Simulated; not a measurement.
# ZnS (F-43m):H_S, thermodynamic levels from a 54-atom cell

Charge states of H_S in ZnS (F-43m), set against the band edges. Model: a cell of 54 host atoms with 1 S taken out and 1 H put in.

Method: place-levels on r2SCAN runs: charge-transition levels and formation energies with image-charge correction and potential alignment at the atomic sites; PAW set soft_1.

Experimental background.

For ZnS, zincblende (literature value, sample not described, 19 K), “Electronic, vibrational, and thermodynamic properties of ZnS (zincblende and rocksalt structure)” (2009, arxiv:0911.5022) quotes earlier work: band gap (direct gap E0 at Gamma) 3.85 eV [literature value at 19 K; includes electron-phonon renormalization, which the paper puts …].

### 1. The structure

The cell holds 54 atoms: 27 Zn, 26 S and 1 H. Cell: a = 11.435 Å, b = 11.435 Å, c = 11.435 Å, α = 60.0°, β = 60.0°, γ = 60.0°. It derives from ZnS (space group F-43m). Nearest the centre at fractional (0.250, 0.583, 0.583): H10 at 0.00 Å, Zn35 at 2.33 Å, Zn17 at 2.33 Å, Zn29 at 2.33 Å, Zn33 at 2.33 Å, S16 at 3.81 Å, S12 at 3.81 Å, S52 at 3.81 Å.

Structure file:

```xyz
54
Lattice="0.0000 8.0855 8.0855 8.0855 0.0000 8.0855 8.0855 8.0855 0.0000" Properties=species:S:1:pos:R:3 pbc="T T T"
Zn    0.0000    0.0000    0.0000
S     4.0427    4.0427    4.0427
Zn    2.6952    2.6952    0.0000
S     6.7379    6.7379    4.0427
Zn    5.3903    5.3903    0.0000
S     9.4331    9.4331    4.0427
Zn    2.6952    0.0000    2.6952
S     6.7379    4.0427    6.7379
Zn    5.3903    2.6952    2.6952
H     9.4331    6.7379    6.7379
Zn    8.0855    5.3903    2.6952
S    12.1282    9.4331    6.7379
Zn    5.3903    0.0000    5.3903
S     9.4331    4.0427    9.4331
Zn    8.0855    2.6952    5.3903
S    12.1282    6.7379    9.4331
Zn   10.7806    5.3903    5.3903
S    14.8234    9.4331    9.4331
Zn    0.0000    2.6952    2.6952
S     4.0427    6.7379    6.7379
Zn    2.6952    5.3903    2.6952
S     6.7379    9.4331    6.7379
Zn    5.3903    8.0855    2.6952
S     9.4331   12.1282    6.7379
Zn    2.6952    2.6952    5.3903
S     6.7379    6.7379    9.4331
Zn    5.3903    5.3903    5.3903
S     9.4331    9.4331    9.4331
Zn    8.0855    8.0855    5.3903
S    12.1282   12.1282    9.4331
Zn    5.3903    2.6952    8.0855
S     9.4331    6.7379   12.1282
Zn    8.0855    5.3903    8.0855
S    12.1282    9.4331   12.1282
Zn   10.7806    8.0855    8.0855
S    14.8234   12.1282   12.1282
Zn    0.0000    5.3903    5.3903
S     4.0427    9.4331    9.4331
Zn    2.6952    8.0855    5.3903
S     6.7379   12.1282    9.4331
Zn    5.3903   10.7806    5.3903
S     9.4331   14.8234    9.4331
Zn    2.6952    5.3903    8.0855
S     6.7379    9.4331   12.1282
Zn    5.3903    8.0855    8.0855
S     9.4331   12.1282   12.1282
Zn    8.0855   10.7806    8.0855
S    12.1282   14.8234   12.1282
Zn    5.3903    5.3903   10.7806
S     9.4331    9.4331   14.8234
Zn    8.0855    8.0855   10.7806
S    12.1282   12.1282   14.8234
Zn   10.7806   10.7806   10.7806
S    14.8234   14.8234   14.8234
```

Known beforehand: the electronic dielectric constant, 6.09, and the static one, 9.21, computed on the host (DFPT, PBEsol, on the r2SCAN cell), and a cell off the functional's own equilibrium shifts the ionic part.

The cell's shortest repeat is 11.4 Å.

### 2. The runs of each charge state

Levels follow from differences of total energies between charge states, each relaxed by itself.

Each atom starts 0.05 Å or so off its site in a random direction: a symmetric start keeps its symmetry, and would miss off-centre moves and Jahn–Teller distortions. Forces are taken at one point at (¼, ¼, ¼). The cell holds 1 electron more than the neutral one, with a uniform background that keeps it neutral on the whole.

The sampling was tested on the host first: at the k-points planned (1x1x1 shifted 0.25 0.25 0.25) its energy lies 0.049 eV an atom from the dense-mesh value, so the final energies take a denser sampling.

One of the inputs; charge, spin and start change from state to state.

Contents of qm1.relax/input.yaml:

```yaml
crystal:
  lattice:
    - [0.0, 2.69516123, 2.69516123]
    - [2.69516123, 0.0, 2.69516123]
    - [2.69516123, 2.69516123, 0.0]
  atoms:
    - { symbol: Zn, position: [0.0, 0.0, 0.0] }
    - { symbol: S, position: [0.75, 0.75, 0.75] }
  supercell: [3, 3, 3]
  defects: [{ substitution: { at: 9, symbol: H } }]
total_charge: -1
basis:
  ecutwfc: 500
  xc_grid: 2
hamiltonian:
  xc: r2scan
  pseudopotentials: { kind: paw, paw: { folder: soft_1 } }
kpoints:
  mp_grid: { grid: [1, 1, 1], shift: [0.25, 0.25, 0.25] }
scf:
  occupations: { method: fixed }
  max_iter: 80
output:
  forces: true
  charged_corrections: { epsilon: 6.09, static_epsilon: 9.21 }
relax:
  f_tol: 0.02
  max_steps: 80
  random_displacement: { amplitude: 0.05, seed: 5277 }
checkpoint:
  write: "../qm1.relax.run"
  compress: false
  write_wavefunctions: true
  write_every: 100000
```

Command:

```bash
$ dft run input.yaml --threads 4 --pin off --max-ram 15073MiB --backend cpu --events-out ev --progress --plain --runs-dir out
```

Defect states can disperse in a cell of this size, so the energy is taken again at a 2×2×2 shifted mesh, on the relaxed structure.

The run of this state that the levels use, under r2SCAN:

Contents of qm1.point/input.yaml:

```yaml
crystal:
  checkpoint: "../qm1.relax.run"
  host: checkpoint
total_charge: -1
basis:
  ecutwfc: 500
  xc_grid: 2
hamiltonian:
  xc: r2scan
  pseudopotentials: { kind: paw, paw: { folder: soft_1 } }
kpoints:
  mp_grid: { grid: [2, 2, 2], shift: [0.5, 0.5, 0.5] }
scf:
  occupations: { method: fermi_dirac, width: 0.01 }
  max_iter: 80
output:
  forces: true
  eigenvalues: true
  charged_corrections:
    epsilon: 6.09
    static_epsilon: 9.21
    defect_position: [0.25, 0.583333, 0.583333]
  eigenstates: { localisation: true }
  populations: true
  band_densities: [{ bands: [v1, v1] }, { bands: [c1, c1] }]
  write_density: true
  write_potential: true
  volumetric_format: npy
  elf: true
checkpoint:
  read: "../qm1.relax.run"
  write: "../qm1.point.run"
  compress: false
  write_wavefunctions: false
  write_every: 100000
```

Relaxations under r2SCAN at one point at (¼, ¼, ¼); times on 4 threads of Arm Neoverse V2, shared host:

```
charge  moment (μB)  occupations    outcome  steps  largest displacement against the far atoms (Å)     time
    −1            0        fixed  converged     21                                            1.39  7.8 min
     0            1        fixed  converged     14                                            1.03   12 min
    +1            0        fixed  converged     10                                            0.67    4 min
    +2            1        fixed  converged     14                                            0.67   17 min
```

Single points under r2SCAN at a 2×2×2 shifted mesh; times on 4 threads of Arm Neoverse V2, shared host:

```
charge  moment (μB)  occupations    outcome     time
    −1            0  fermi-dirac  converged  3.3 min
     0            1  fermi-dirac  converged  6.4 min
    +1            0  fermi-dirac  converged  3.3 min
    +2            1  fermi-dirac  converged  7.7 min
```

Distances (Å) from H10 to the nearest atoms after relaxation with r2SCAN:

```
charge  moment (μB)       1.       2.       3.       4.       5.       6.
    −1            0  Zn 1.66  Zn 1.72   S 3.03   S 3.04  Zn 3.04  Zn 3.04
     0            1  Zn 1.72  Zn 1.76  Zn 3.02  Zn 3.02   S 3.18   S 3.18
    +1            0  Zn 1.81  Zn 1.81  Zn 3.25  Zn 3.28   S 3.34   S 3.35
    +2            1  Zn 1.80  Zn 1.80  Zn 3.25  Zn 3.27   S 3.35   S 3.35
```

### 3. place-levels, r2SCAN

A charged cell interacts with its images and the background, and its potential has another zero than the host's. place-levels removes the first by a point-charge model, screened by the static dielectric constant since the ions have relaxed around the charge, and the second by comparing potentials at atoms far from the defect.

The host is a run of the defect-free crystal in the same cutoffs, grids and k-points, so that basis and sampling errors cancel in part in the differences. The host is run in a cell of 2 atoms on a matching mesh. Its band edges are searched through the zone by a band path, so the gap is smaller than, or equal to, that on the mesh. Chemical potentials are energies per atom of S (S12 rings, Pnnm, not the stable S8 form) and H (H2 molecule), run with the same functional and cutoff.

Contents of levels.point.yaml:

```yaml
host:
  run: host.point.run
states: [qm1.point.run, q0_M1.point.run, qp1.point.run, qp2_M1.point.run]
geometry_from:
  qm1.point.run: qm1.relax.run
  q0_M1.point.run: q0_M1.relax.run
  qp1.point.run: qp1.relax.run
  qp2_M1.point.run: qp2_M1.relax.run
  host.point.run: host.relax.run
chemical_potentials:
  S:
    energy: -905.804739
    dataset: "<sha256 of the dataset>"
  H:
    energy: -15.945394
    dataset: "<sha256 of the dataset>"
epsilon: 6.09
static_epsilon: 9.21
vertical:
  - { from: qm1.point.run, to: qm1.point_neutral.run }
  - { from: qp1.point.run, to: qp1.point_neutral.run }
  - { from: qp2_M1.point.run, to: qp2_M1.point_neutral.run }
```

Command:

```bash
$ dft place-levels levels.point.yaml -- --threads 4 --pin off --max-ram 15073MiB
```

Numbers of over 12 decimals in the logs are rounded to 6 here.

Log:

```text
[... repeated set-up lines and file paths are left out, and long positions are rounded to six places ...]
(+2/+1) 0.000 eV above the valence edge (-0.552 eV without the band-filling correction), 2.696 eV under the conduction edge
(+1/0) 2.421 eV above the valence edge, 0.275 eV under the conduction edge; not on the lower envelope
(0/-1) 1.685 eV above the valence edge, 1.011 eV under the conduction edge; not on the lower envelope
(+1/-1) 2.053 eV above the valence edge, 0.643 eV under the conduction edge: charges between them are lowest nowhere
formation energy of charge +2: +2.115 eV with the Fermi level at the valence edge
formation energy of charge +1: +2.115 eV with the Fermi level at the valence edge
formation energy of charge 0: +4.536 eV with the Fermi level at the valence edge
formation energy of charge -1: +6.221 eV with the Fermi level at the valence edge
vertical -1 to 0: no energy, since no alignment is typed
  the change from vertical[0].from (qm1.point.run) to vertical[0].to (qm1.point_neutral.run): by its potential at epsilon 6.09 it stands at 0.204 0.627 0.538, with an rms radius of about 1.6 Å (1.0 0.7 1.0 Å across the planes of the cell's vectors); [...]
vertical +1 to 0: no energy, since no alignment is typed
  the change from vertical[1].from (qp1.point.run) to vertical[1].to (qp1.point_neutral.run): by its potential at epsilon 6.09 it stands at 0.268 0.602 0.575, with an rms radius of about 3.1 Å (1.8 1.8 1.6 Å across the planes of the cell's vectors); [...]
vertical +2 to 0: no energy, since no alignment is typed
  the change from vertical[2].from (qp2_M1.point.run) to vertical[2].to (qp2_M1.point_neutral.run): by its potential at epsilon 6.09 it stands at 0.253 0.585 0.579, with an rms radius of about 4.8 Å (2.9 2.9 2.5 Å across the planes of the cell's vectors); [...]
  edges by r2scan, gap 2.696 eV; the host is sampled to repeats of 22.87 Å
  the defect's cells are sampled to repeats of 22.87 Å, like sampling
  charge +2: -113421.8649 eV with its correction of +0.193 eV, at epsilon 9.21, aligned at sites: -0.3468 eV, mean over 19 atomic sites at or beyond 5.72 Å from the defect at [0.2500, 0.5833, 0.5833], with +0.000000 for the charge's moments and without [...]
  states[3] (qp2_M1.point.run): levels filled in part (TS 0.003 eV): its energy is of no whole electron's
  charge +1: -113416.8248 eV with its correction of +0.005 eV, at epsilon 9.21, aligned at sites: -0.2171 eV, mean over 19 atomic sites at or beyond 5.72 Å from the defect at [0.2500, 0.5833, 0.5833], with +0.000005 for the charge's moments and without [...]
  charge 0: +0.000 eV for its dipole among its images, +0.000 omitted
  charge -1: -113401.5350 eV with its correction of +0.371 eV, at epsilon 9.21, aligned at sites: -0.1491 eV, mean over 19 atomic sites at or beyond 5.72 Å from the defect at [0.2500, 0.5833, 0.5833], with +0.000009 for the charge's moments and without [...]
  of states[3] (qp2_M1.point.run): it parts from the run at its places by a charge that spreads by about 2.9 Å along one vector (1.6 Å or more is wide), by its potential at epsilon 6.09, taken for that of held ions (one typed too small widens it), where the [...]
  of states[2] (qp1.point.run): it parts from the run at its places by a charge that spreads by about 1.8 Å along one vector (1.6 Å or more is wide), by its potential at epsilon 6.09, taken for that of held ions (one typed too small widens it), where the cell [...]
  of states[1] (q0_M1.point.run): stability_check_not_made
  of vertical[0].to (qm1.point_neutral.run): stability_check_not_made
  of vertical[1].from (qp1.point.run): it parts from the run at its places by a charge that spreads by about 1.8 Å along one vector (1.6 Å or more is wide), by its potential at epsilon 6.09, taken for that of held ions (one typed too small widens it), where [...]
  of vertical[1].to (qp1.point_neutral.run): its moments are held at its close (magnetization.spin_locking), by a field of 0.095 eV a Bohr magneton, and its energy and levels are of the state that this holds: a run that lets them go can end lower; [...]
  vertical[2].from (qp2_M1.point.run): levels filled in part (TS 0.003 eV): its energy is of no whole electron's
  of vertical[2].from (qp2_M1.point.run): its moments are held at its close (magnetization.spin_locking), by a field of 0.052 eV a Bohr magneton, and its energy and levels are of the state that this holds: a run that lets them go can end lower; [...]
  of vertical[2].to (qp2_M1.point_neutral.run): its moments are held at its close (magnetization.spin_locking), by a field of 0.078 eV a Bohr magneton, and its energy and levels are of the state that this holds: a run that lets them go can end lower; [...]
```

It took 0.38 s on 4 threads of Arm Neoverse V2, shared host.

Under r2SCAN the gap is 2.70 eV, (+2/+1) 0.00 (with band filling), (+1/0) 2.42, (0/−1) 1.69 eV; the steps are inverted, so the lowest state changes at (+1/−1) 2.05 eV.

Levels between the charges placed, in eV above the valence top:

```
        gap (eV)  (+2/+1)  (+1/0)  (0/−1)
r2SCAN      2.70     0.00    2.42    1.69
```

Corrections by state:

```
charge  moment (μB)  image terms and alignment (eV)  band filling (eV)  ε used  over the lowest of its charge, as the program ranks them, band filling apart (eV)
    +2          1.0                           0.193             -0.552    9.21                                                                              0.000
    +1          0.0                           0.005                  -    9.21                                                                              0.000
     0          1.0                           0.000                  -       -                                                                              0.000
    −1          0.0                           0.371                  -    9.21                                                                              0.000
```

The charged structures listed were also run neutral, and place-levels reads from each pair, by the potential or the spins, how wide the charge is by which they differ; that can be the carrier of either run.

```
charge  rms radius (Å)  spread where it is widest against the cell (Å)  wide from (Å)  reading
    +2             4.8                                            2.90           1.62     wide
    +1             3.1                                            1.85           1.62     wide
    −1             1.6                                            1.01           1.62   narrow
```

The neutral runs of these pairs need not share the spin of the lowest neutral state, and very wide values only mean spread over the cell.

From the program's caveats on the states, each cut to its opening words:

- charge +2 (1 μB): it parts from the run at its places by a charge that spreads by about 2.9 Å along one vector (1.6 Å or more is wide), by its potential at epsilon 6.09, taken [...]
- charge +2 (1 μB): a band-filling correction moves a carrier to the host's band edge, which changes its energy by -0.552 eV
- charge +2 (1 μB): its moments are held at its close (magnetization.spin_locking), by a field of 0.052 eV a Bohr magneton, and its energy and levels are of the state that this [...]
- charge +2 (1 μB), 0 (1 μB): flagged: stability check not made
- charge +1: it parts from the run at its places by a charge that spreads by about 1.8 Å along one vector (1.6 Å or more is wide), by its potential at epsilon 6.09, taken [...]
- charge +1: its alignment with the host at atomic sites is doubtful: the mean over the far sites moves by -0.0828 eV from their farther parts to their nearer, more than [...]

Chemical potentials of the elements' reference phases, run alike. Formation energies (elemental references), with the Fermi level at the valence top and at the conduction bottom (gap 2.70 eV):

```
charge  at valence top (eV)  at conduction bottom (eV)  correction included (eV)
    +2                 2.12                       7.51                     -0.36
    +1                 2.12                       4.81                      0.00
     0                 4.54                       4.54                      0.00
    −1                 6.22                       3.53                      0.37
```

(Fermi level (eV), lowest formation energy (eV)): (0.00, 2.12), (0.24, 2.36), (0.49, 2.60), (0.73, 2.85), (0.98, 3.09), (1.22, 3.34), (1.47, 3.59), (1.72, 3.83), (1.96, 4.08), (2.21, 4.02), (2.45, 3.77), (2.70, 3.53)

(Part 1 of 2 ends here.)

[Logs are printed without paths, hosts, clocks, repeated set-up lines and the standing remarks that a program may print on its own settings, such as how far it seeks lower states.]

[Hosts, paths, dates, database ids (printed as entryN), source tags and the programs' standing remarks are cut or masked in the printed files.]

[Where a table of states has a column of steps, it counts the stored structures, which are thinned; the runs took as many ionic steps or more.]

[A defect's name tells the site on which it was built; relaxed atoms can leave that site.]

[For some hosts the program warned that the k-mesh of the response run may be too coarse for force constants and the static dielectric constant; such warnings are not shown here.]
